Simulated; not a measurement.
## How many bands does the GW gap of ZrO2 (P4_2/nmc) need?

How do accuracy and time trade against each other in G0W0 on ZrO2 (P4_2/nmc)?

Calculated with an electronic-structure code; G0W0 on PBE, plane waves, PAW; PAW set soft_1.

## Step 1: Set-up

It takes space group P4_2/nmc (No. 137, tetragonal). Conventional cell: a = 3.596 Å, b = 3.596 Å, c = 5.177 Å, α = 90.00°, β = 90.00°, γ = 90.00°. Nearest to Zr lie 8 O at 2.08 to 2.37 Å. Nearest to O lie 4 Zr at 2.08 to 2.37 Å. Farther neighbours and most contacts between anions are not listed.

The cell and positions come from the Crystallography Open Database and are kept as given unless a step says otherwise. This is not the form that ZrO2 usually takes at ambient conditions.

## Step 2: 87 empty bands, screening to 69 eV

G0W0 replaces the xc potential by the self-energy, built once from these orbitals. Only a window of levels is corrected, while the sums run over the empty bands that the input names. This step takes PAW set soft_1 files.

input.yaml reads:

```yaml
crystal:
  lattice:
    - [3.5961, 0.0, 0.0]
    - [0.0, 3.5961, 0.0]
    - [0.0, 0.0, 5.177]
  atoms:
    - { symbol: Zr, position: [0.0, 0.0, 0.0] }
    - { symbol: Zr, position: [0.5, 0.5, 0.5] }
    - { symbol: O, position: [0.0, 0.5, 0.203] }
    - { symbol: O, position: [0.0, 0.5, 0.703] }
    - { symbol: O, position: [0.5, 0.0, 0.297] }
    - { symbol: O, position: [0.5, 0.0, 0.797] }
kpoints:
  mp_grid: { grid: [6, 6, 4] }
hamiltonian:
  xc: pbe
  pseudopotentials: { kind: paw, paw: { folder: soft_1 } }
scf:
  occupations: { method: fixed }
gw:
  n_empty_bands: 87
  ecut_chi: 69
  qp_bands: [v2, c2]
  qp_kpoints: band_edges
  screening: { model: contour_deformation }
```

The run is started by

```
> dft run input.yaml --threads 3 --pin off --max-ram 92160MiB --backend cuda --events-out ev --progress --plain --runs-dir out --devices 1 --max-vram 13GiB
```

Numbers of over 12 decimals in the logs are rounded to 6 here.

Log:

```text
GPUs: using 1 of 1 available (devices: 1).
Engine: dft, x86_64-unknown-linux-gnu
Pseudopotentials: kind: paw
Pseudopotential: Zr, paw, valence charge 12, recommended cutoff 420 eV (normal), soft_1/Zr.paw
Pseudopotential: O, paw, valence charge 6, recommended cutoff 420 eV (normal), soft_1/O.paw
Functional definition: PBE
  parameter kappa = 0.804
  parameter beta = 0.066725
  exchange = pbe_x(kappa = kappa, mu = beta*pi^2/3)
  correlation = pbe_c(beta = beta)
device memory: the entry about to start is reckoned to put 0.9 GiB on a device that reports 65.1 GiB free (of which the cap on the GPU budget leaves the run 13.0 GiB)
GPU FFT provider: cuFFT
GPU libraries: cuBLAS 13.8.2, cuFFT 12.4.0, cuSOLVER 12.3.4
Crystal: 6 atoms, lattice volume = 66.949 Å³
Basis set: ecut = 420 eV, 1297 PW (Γ)
Bands: 30, of which v1, the nominal top of the filled ones, is band 24 counted from 1 (23 counted from 0)
Symmetry: 16 space group operations
Space group: P42/nmc (ITA 137), of the structure as read, at distance tolerance 4.1e-5 Å
k-points: 30 of 144
Non-local potential: Zr, projectors of the file, l = 0: 3, l = 1: 2, l = 2: 2, l = 3: 1
Non-local potential: O, projectors of the file, l = 0: 2, l = 1: 2, l = 2: 1
PAW form: soft (Blöchl's): semilocal exchange-correlation on the pseudo side does not see the compensation charge
PAW one-centre angular grid: Zr, 590 points (default); XC on 64 Gauss nodes
PAW one-centre angular grid: O, 110 points (default); XC on 64 Gauss nodes
Initial density: superposition of atomic densities (chi_scale 0.1, normalization cell, long waves kept (reshape's long-wave potential 0.00 eV rms))
Initial wavefunctions: pseudopotential atomic-orbital guess
GPU buffer pool allocated for 22500 grid points (all kernels)
GPU transforms: local potential and band sums: pruned to the plane-wave sphere, on 25×25×36
Functional: x = pbe(κ = 0.804, μ = 0.219515), c = pbe(β = 0.066725)
SCF iter   1: F=—  HF=-10648.066601 eV  |F-HF|=—  |Δ(HF+E_count)|=         —  Δρ=5.97e-2  dr2=2.22e0  ethr=3.10e-3  ⟨swp⟩=4.0  Hψ=3418  notcnv=0  defer=65
preconditioner: auto → Resta (q_TF=auto, 2.581 Å⁻¹)  ε∞=4.2  [insulator: Δε(μ)=4.253 eV  Ē_g=16.942 eV  n_scr=20 (ndim 8)  ℏωp=30.1 eV  f_vac=0.000  ε∞_Penn≈4.2]
SCF iter   2: F=—  HF=-10647.873228 eV  |F-HF|=—  |Δ(HF+E_count)|=   1.93e-1  Δρ=3.41e-2  dr2=5.39e-1  ethr=3.10e-3  ⟨swp⟩=2.3  Hψ=1535  notcnv=0  defer=88
SCF iter   3: F=—  HF=-10647.878326 eV  |F-HF|=—  |Δ(HF+E_count)|=   5.10e-3  Δρ=1.47e-2  dr2=1.74e-1  ethr=1.12e-3  ⟨swp⟩=2.1  Hψ=1277  notcnv=0  defer=106
SCF iter   4: F=—  HF=-10647.869579 eV  |F-HF|=—  |Δ(HF+E_count)|=   8.75e-3  Δρ=3.24e-3  dr2=6.32e-3  ethr=3.62e-4  ⟨swp⟩=2.0  Hψ=1381  notcnv=0  defer=119
SCF iter   5: F=—  HF=-10647.875527 eV  |F-HF|=—  |Δ(HF+E_count)|=   5.95e-3  Δρ=6.39e-4  dr2=2.56e-4  ethr=1.32e-5  ⟨swp⟩=2.0  Hψ=1255  notcnv=0  defer=120
SCF iter   6: F=—  HF=-10647.875926 eV  |F-HF|=—  |Δ(HF+E_count)|=   3.99e-4  Δρ=1.41e-4  dr2=9.46e-6  ethr=5.32e-7  ⟨swp⟩=2.3  Hψ=1462  notcnv=0  defer=119
SCF iter   7: F=-10647.875938 eV  HF=-10647.875938 eV  |F-HF|=3.76e-7  |Δ(HF+E_count)|=   1.25e-5  Δρ=1.60e-5  dr2=8.50e-8  ethr=2.08e-10  ⟨swp⟩=8.3  Hψ=4063  notcnv=0
SCF 1 converged in 7 iterations: F = -10647.875938 eV  dr2 = 8.50e-8
  greatest PAW one-centre occupation: 0.997 electrons in one spin orbital (limit 2), on the Zr atom at site 1 (counted from 0), in its partial waves of l = 0
device memory: the entry about to start is reckoned to put 0.9 GiB (of the 1.0 GiB reckoned in all, the device holds 0.1 GiB already) on a device that reports 63.3 GiB free (of which the cap on the GPU budget leaves the run 12.9 GiB)
NSCF: frozen V_eff on 30 k-points, pencils in batches of 32, up to order 120
the band table was solved once the SCF had ended and its energy, with any forces and stress, was formed, with the checks that follow a solve (3761 applications of the Hamiltonian). They found nothing against the state; the energy, forces and stress were not computed again (output.eigenvalues in the input reference)
device memory: the entry about to start is reckoned to put 2.9 GiB on a device that reports 63.4 GiB free (of which the cap on the GPU budget leaves the run 13.0 GiB)
NSCF: frozen V_eff on 30 k-points, pencils in batches of 32, up to order 464
G₀W₀ screening: q 1/30
[... further progress lines ...]
SCF converged after 7 iterations
Free energy (F): -10647.875938 eV
Harris-Foulkes:  -10647.875938 eV  (|F-HF|=3.76e-7)
Internal energy: -10647.875938 eV  (E = F + TS)
E sigma→0 (E₀):  -10647.875938 eV
Fermi energy:    11.253688 eV
--- Per-component energies (eV) ---
  E_band       = -138.525069
  E_kinetic    = 1313.152429
  E_local      = -2271.387767  (includes V_loc(G=0)·N_el)
  E_nonlocal   = 353.001889
  E_hartree    = 782.455626
  E_xc         = -600.686744
  E_vxc        = -737.499432  (∫ρ·V_xc dr)
  E_paw        = -6577.544049  (= ΣΔE_a)
  E_vpaw       = -360.709633  (= ΣTr[D̂ρ^β])
  E_aug_tail   = 0.003083  (compensation charges beyond the density's cutoff)
  E_ewald      = -3646.870405
  E_smearing   = -0.000000  (= −TS)
  E_closure    = 0.000000  (closes the sum)
  Σ components = -10647.875938   (vs F -10647.875938, Δ=0.00e0)
--- Band table (eV; the first three rows and the last of 30) ---
  k-point 0: bands = [... 20 lower, 10.7261, 11.1513, 11.1513, 11.1525, 15.2875, 15.8091, 16.3964, 16.5370, ... 2 higher]
  k-point 1: bands = [... 20 lower, 10.4525, 10.4525, 11.1948, 11.1948, 15.4443, 16.0377, 16.3216, 16.4662, ... 2 higher]
  k-point 2: bands = [... 20 lower, 10.7685, 10.7685, 11.2379, 11.2379, 15.8545, 15.8545, 16.4267, 16.4267, ... 2 higher]
  k-point 29: bands = [... 20 lower, 9.8833, 9.8833, 11.2334, 11.2334, 16.4407, 16.4407, 16.8489, 16.8489, ... 2 higher]
--- G₀W₀: contour deformation, 6 samples at zero and on the imaginary axis and 1 off it, 144 q-points, 87 empty bands' worth ---
  eigenvalues of the whole cell's RPA ε∞ on this k-mesh (on a slab, of 1 + 4πα/V) = 4.9936, 5.5615, 5.5615; static W/v taken at q = 0 is 0.186477
  bands read: the sum over 111 bands ends inside a degenerate multiplet in 16 slots, whose members it reads at an even weight; the widest, k=1: bands 111 to 112 (counted from 1) at 1/2 each
  gw.qp_kpoints: band_edges: 25 of 30 stored k-points solved, in 1 pass; an edge of the gap read off the rows below is read off those points alone
    valence top: of the k-points left out ik 19 came nearest to being solved in a further pass, in band 23 (counted from 1, as in the quasiparticle table): it holds the edge there only if its correction is more favourable than any solved in that band by at least 0.524 eV; those differ by 0.151 eV
    conduction bottom: of the k-points left out ik 11 came nearest to being solved in a further pass, in band 26 (counted from 1, as in the quasiparticle table): it holds the edge there only if its correction is more favourable than any solved in that band by at least 0.462 eV; those differ by 0.209 eV
    ik  band        ε_KS         Σx   Σc(E_QP)       V_xc       Z   E_QP_lin       E_QP  E_QP is
     0    23     11.1513   -25.7329     4.8118   -20.7168  0.7647    10.9465    10.9470  root
     0    24     11.1525   -26.3291     4.9384   -21.2171  0.7646    10.9786    10.9790  root
     0    25     15.2875   -10.5972    -5.0781   -16.9500  0.8072    16.5797    16.5622  root
     0    26     15.8091   -11.0421    -4.7056   -16.9433  0.8006    17.0204    17.0047  root
     1    23     11.1948   -25.8157     4.8166   -20.8052  0.7647    11.0005    11.0009  root
     1    24     11.1948   -25.8157     4.8166   -20.8052  0.7647    11.0005    11.0009  root
     1    25     15.4443   -10.6212    -5.1637   -17.0804  0.8052    16.7586    16.7397  root
     1    26     16.0377   -11.3616    -4.7950   -17.4059  0.7969    17.3053    17.2870  root
     2    23     11.2379   -25.8924     4.8211   -20.8877  0.7645    11.0539    11.0542  root
     2    24     11.2379   -25.8924     4.8211   -20.8877  0.7645    11.0539    11.0542  root
     2    25     15.8545   -10.7153    -5.3903   -17.4550  0.7993    17.2264    17.2038  root
     2    26     15.8545   -10.7153    -5.3903   -17.4550  0.7993    17.2264    17.2038  root
     3    23     11.0828   -25.7529     4.7675   -20.7918  0.7658    10.8888    10.8892  root
     3    24     11.2085   -26.3802     4.9363   -21.2772  0.7650    11.0415    11.0418  root
     3    25     15.7242   -11.6163    -4.8913   -17.8407  0.7996    17.0775    17.0573  root
     3    26     15.9590   -11.3868    -4.7320   -17.3603  0.7982    17.2180    17.2004  root
     4    23     10.7539   -25.0595     4.6637   -20.1469  0.7642    10.5042    10.5050  root
     4    24     11.0155   -25.7152     4.8205   -20.6818  0.7640    10.8022    10.8027  root
     4    25     15.7587   -11.3288    -5.0359   -17.7020  0.7998    17.1167    17.0959  root
     4    26     16.0871   -11.5722    -4.7953   -17.6459  0.7964    17.3847    17.3654  root
     5    23     10.8517   -25.3530     4.7348   -20.3829  0.7637    10.6157    10.6164  root
     5    24     11.0165   -25.6644     4.8156   -20.6293  0.7638    10.7964    10.7969  root
     5    25     15.8212   -10.7278    -5.3204   -17.3888  0.8007    17.1836    17.1617  root
     5    26     16.1268   -11.3262    -5.2988   -18.0169  0.7943    17.5436    17.5186  root
[...]
28    23     11.1409   -26.0860     4.7651   -21.1702  0.7680    10.9900    10.9903  root
    28    24     11.1409   -26.0860     4.7651   -21.1702  0.7680    10.9900    10.9903  root
    28    25     16.4174   -11.5626    -5.3185   -18.2729  0.7888    17.8356    17.8091  root
    28    26     16.4174   -11.5626    -5.3185   -18.2729  0.7888    17.8356    17.8091  root
    29    23     11.2334   -26.1837     4.7851   -21.2630  0.7678    11.0976    11.0978  root
    29    24     11.2334   -26.1837     4.7851   -21.2630  0.7678    11.0976    11.0978  root
    29    25     16.4407   -11.4270    -5.4546   -18.2860  0.7883    17.8728    17.8451  root
    29    26     16.4407   -11.4270    -5.4546   -18.2860  0.7883    17.8728    17.8451  root
```

Run time: 39 s. Hardware: 1 × NVIDIA H100 80GB HBM3 (shared by 6 runs) with 3 threads of AMD EPYC 7R13 (Zen 3), shared host; peak memory 1.2 GiB; 29 s of CPU time.

In the SCF lines HF is the Harris–Foulkes energy and dr2 the Hartree energy of the density residual, in eV; the loop may stop once dr2 is under the threshold and the program's other checks hold. Hψ counts applications of the Hamiltonian.

This step gave:

```
bands summed                                 : 111
RPA ε∞ on this mesh (eigenvalues)            : 4.994, 5.561, 5.561
plane waves in the screening matrix          : 99
q-points in the mesh                         : 144
G0W0 gap on the mesh                         : 5.464 eV
k of the valence top                         : -0.5, -0.5, -0.5
k of the conduction bottom                   : 0, 0, 0
starting gap on the mesh                     : 4.034 eV
Z at the valence top                         : 0.7678
Z at the conduction bottom                   : 0.8072
least direct G0W0 gap on the computed points : 5.583 eV
```

The gap on the mesh goes from 4.03 eV to 5.46 eV, a correction of +1.43 eV, though a band edge has moved to another state.

## Step 3: 246 empty bands, screening to 138 eV

Another rung: the empty bands reach about as high as the screening cutoff, so the two stay in balance.

input.yaml: that of step 2 with these lines changed.

```diff
@@ -20,4 +20,4 @@
 gw:
-  n_empty_bands: 87
-  ecut_chi: 69
+  n_empty_bands: 246
+  ecut_chi: 138
   qp_bands: [v2, c2]
```

Log:

```text
GPUs: using 1 of 1 available (devices: 1).
[...]
GPU FFT provider: cuFFT
GPU libraries: cuBLAS 13.8.2, cuFFT 12.4.0, cuSOLVER 12.3.4
Crystal: 6 atoms, lattice volume = 66.949 Å³
Basis set: ecut = 420 eV, 1297 PW (Γ)
Bands: 30, of which v1, the nominal top of the filled ones, is band 24 counted from 1 (23 counted from 0)
Symmetry: 16 space group operations
[...]
k-points: 30 of 144
[...]
GPU buffer pool allocated for 22500 grid points (all kernels)
[...]
SCF iter   1: F=—  HF=-10648.066601 eV  |F-HF|=—  |Δ(HF+E_count)|=         —  Δρ=5.97e-2  dr2=2.22e0  ethr=3.10e-3  ⟨swp⟩=4.0  Hψ=3418  notcnv=0  defer=65
[...]
SCF iter   7: F=-10647.875938 eV  HF=-10647.875938 eV  |F-HF|=3.76e-7  |Δ(HF+E_count)|=   1.25e-5  Δρ=1.60e-5  dr2=8.50e-8  ethr=2.08e-10  ⟨swp⟩=8.3  Hψ=4063  notcnv=0
SCF 1 converged in 7 iterations: F = -10647.875938 eV  dr2 = 8.50e-8
[...]
NSCF: frozen V_eff on 30 k-points, pencils in batches of 32, up to order 120
[...]
NSCF: frozen V_eff on 30 k-points
G₀W₀ screening: q 1/30
[... further progress lines ...]
SCF converged after 7 iterations
Free energy (F): -10647.875938 eV
[...]
Internal energy: -10647.875938 eV  (E = F + TS)
E sigma→0 (E₀):  -10647.875938 eV
Fermi energy:    11.253688 eV
[...]
--- Band table (eV; the first three rows and the last of 30) ---
  k-point 0: bands = [... 20 lower, 10.7261, 11.1513, 11.1513, 11.1525, 15.2875, 15.8091, 16.3964, 16.5370, ... 2 higher]
  k-point 1: bands = [... 20 lower, 10.4525, 10.4525, 11.1948, 11.1948, 15.4443, 16.0377, 16.3216, 16.4662, ... 2 higher]
  k-point 2: bands = [... 20 lower, 10.7685, 10.7685, 11.2379, 11.2379, 15.8545, 15.8545, 16.4267, 16.4267, ... 2 higher]
  k-point 29: bands = [... 20 lower, 9.8833, 9.8833, 11.2334, 11.2334, 16.4407, 16.4407, 16.8489, 16.8489, ... 2 higher]
[...]
0    23     11.1513   -25.7329     4.4745   -20.7168  0.7573    10.6062    10.6097  root
     0    24     11.1525   -26.3291     4.5828   -21.2171  0.7579    10.6201    10.6234  root
     0    25     15.2875   -10.5972    -5.4032   -16.9500  0.8039    16.2466    16.2372  root
     0    26     15.8091   -11.0421    -5.0164   -16.9433  0.7967    16.7023    16.6939  root
     1    23     11.1948   -25.8157     4.4780   -20.8052  0.7571    10.6589    10.6623  root
     1    24     11.1948   -25.8157     4.4780   -20.8052  0.7571    10.6589    10.6623  root
     1    25     15.4443   -10.6212    -5.4908   -17.0804  0.8018    16.4230    16.4128  root
     1    26     16.0377   -11.3616    -5.1147   -17.4059  0.7928    16.9771    16.9674  root
[...]
29    23     11.2334   -26.1837     4.4210   -21.2630  0.7609    10.7310    10.7337  root
    29    24     11.2334   -26.1837     4.4210   -21.2630  0.7609    10.7310    10.7337  root
    29    25     16.4407   -11.4270    -5.7915   -18.2860  0.7842    17.5237    17.5081  root
    29    26     16.4407   -11.4270    -5.7915   -18.2860  0.7842    17.5237    17.5081  root
```

It took 44 s on 1 × NVIDIA H100 80GB HBM3 (shared by 6 runs) with 3 threads; peak memory 1.5 GiB.

This step gave:

- bands summed: 270
- RPA ε∞ on this mesh (eigenvalues): 4.947, 5.511, 5.511
- plane waves in the screening matrix: 237
- q-points in the mesh: 144
- G0W0 gap on the mesh: 5.503 eV
- k of the valence top: 0.1667, 0.1667, 0
- k of the conduction bottom: 0, 0, 0
- starting gap on the mesh: 4.034 eV
- Z at the valence top: 0.7582
- Z at the conduction bottom: 0.8039
- least direct G0W0 gap on the computed points: 5.614 eV

Against the run with 6×6×4 mesh, 87 empty bands, screening to 69 eV, PAW set soft_1 files, the gap moves by +0.04 eV.

## Step 4: 530 empty bands, screening to 230 eV

input.yaml: that of step 3 with these lines changed.

```diff
@@ -20,4 +20,4 @@
 gw:
-  n_empty_bands: 246
-  ecut_chi: 138
+  n_empty_bands: 530
+  ecut_chi: 230.0
   qp_bands: [v2, c2]
```

Log:

```text
GPUs: using 1 of 1 available (devices: 1).
[...]
GPU FFT provider: cuFFT
GPU libraries: cuBLAS 13.8.2, cuFFT 12.4.0, cuSOLVER 12.3.4
Crystal: 6 atoms, lattice volume = 66.949 Å³
Basis set: ecut = 420 eV, 1297 PW (Γ)
Bands: 30, of which v1, the nominal top of the filled ones, is band 24 counted from 1 (23 counted from 0)
Symmetry: 16 space group operations
[...]
k-points: 30 of 144
[...]
1    26     16.0377   -11.3616    -5.2779   -17.4059  0.7913    16.8107    16.8041  root
[...]
29    23     11.2334   -26.1837     4.1885   -21.2630  0.7573    10.4950    10.5012  root
    29    24     11.2334   -26.1837     4.1885   -21.2630  0.7573    10.4950    10.5012  root
    29    25     16.4407   -11.4270    -5.9533   -18.2860  0.7827    17.3574    17.3464  root
    29    26     16.4407   -11.4270    -5.9533   -18.2860  0.7827    17.3574    17.3464  root
[key lines of the parts left out:]
SCF converged after 7 iterations
Free energy (F): -10647.875938 eV
Fermi energy:    11.253688 eV
```

Wall time 1.9 min (1 × NVIDIA H100 80GB HBM3 (shared by 6 runs) with 3 threads); peak memory 2.6 GiB; 3.5 min of CPU time.

This step gave:

```
bands summed                                 : 554
RPA ε∞ on this mesh (eigenvalues)            : 4.927, 5.489, 5.489
plane waves in the screening matrix          : 521
G0W0 gap on the mesh                         : 5.593 eV
k of the valence top                         : 0.1667, 0.1667, 0
k of the conduction bottom                   : 0, 0, 0
starting gap on the mesh                     : 4.034 eV
least direct G0W0 gap on the computed points : 5.701 eV
```

Against the run with 6×6×4 mesh, 246 empty bands, screening to 138 eV, PAW set soft_1 files, the gap moves by +0.09 eV.

## Step 5: Changing the k mesh: 4×4×2 mesh, 246 empty bands, screening to 138 eV, PAW set soft_1 files

A second mesh at equal bands and cutoff isolates the sampling error. Bands and cutoff differ from the step before, so it is read against an earlier run that matches them.

input.yaml: that of step 4 with these lines changed.

```diff
@@ -13,3 +13,3 @@
 kpoints:
-  mp_grid: { grid: [6, 6, 4] }
+  mp_grid: { grid: [4, 4, 2] }
 hamiltonian:
@@ -20,4 +20,4 @@
 gw:
-  n_empty_bands: 530
-  ecut_chi: 230.0
+  n_empty_bands: 246
+  ecut_chi: 138
   qp_bands: [v2, c2]
```

Log:

```text
GPUs: using 1 of 1 available (devices: 1).
[...]
GPU FFT provider: cuFFT
GPU libraries: cuBLAS 13.8.2, cuFFT 12.4.0, cuSOLVER 12.3.4
Crystal: 6 atoms, lattice volume = 66.949 Å³
Basis set: ecut = 420 eV, 1297 PW (Γ)
Bands: 30, of which v1, the nominal top of the filled ones, is band 24 counted from 1 (23 counted from 0)
Symmetry: 16 space group operations
[...]
k-points: 12 of 32
[...]
1    26     15.8532   -10.6924    -5.7501   -17.4548  0.7952    16.8780    16.8655  root
[...]
11    23     11.2393   -26.2117     4.4518   -21.2616  0.7603    10.7382    10.7409  root
    11    24     11.2393   -26.2117     4.4518   -21.2616  0.7603    10.7382    10.7409  root
    11    25     16.4414   -11.4097    -5.8170   -18.2863  0.7835    17.5167    17.5011  root
    11    26     16.4414   -11.4097    -5.8170   -18.2863  0.7835    17.5167    17.5011  root
[key lines of the parts left out:]
SCF converged after 7 iterations
Free energy (F): -10647.850360 eV
Fermi energy:    11.259939 eV
```

The job ended after 17 s (1 × NVIDIA H100 80GB HBM3 (shared by 6 runs) with 3 threads; peak memory 1.2 GiB; 17 s of CPU time).

This step gave:

```
bands summed                                 : 270
RPA ε∞ on this mesh (eigenvalues)            : 5.195, 5.514, 5.514
plane waves in the screening matrix          : 237
G0W0 gap on the mesh                         : 5.491 eV
k of the valence top                         : -0.5, -0.5, -0.5
k of the conduction bottom                   : 0, 0, 0
starting gap on the mesh                     : 4.026 eV
least direct G0W0 gap on the computed points : 5.611 eV
```

Against the run with 6×6×4 mesh, 246 empty bands, screening to 138 eV, PAW set soft_1 files, the gap moves by −0.012 eV. A band edge is found at another k point on this mesh.

[end of part 1 of 2]

[Paths, hosts, dates, memory and timing lines, banners, echoed tables and standing remarks are left out of the program output.]

[Logs are printed without paths, hosts, clocks, repeated set-up lines and the standing remarks that a program may print on its own settings, such as how far it seeks lower states.]

[Runs of the session that timed out or met a known fault of the program may be left out.]

[Cells called generated may have been cut or substituted from an entry of the Crystallography Open Database or the Materials Project.]

[Hosts, paths, dates, database ids (printed as entryN), source tags and the programs' standing remarks are cut or masked in the printed files.]
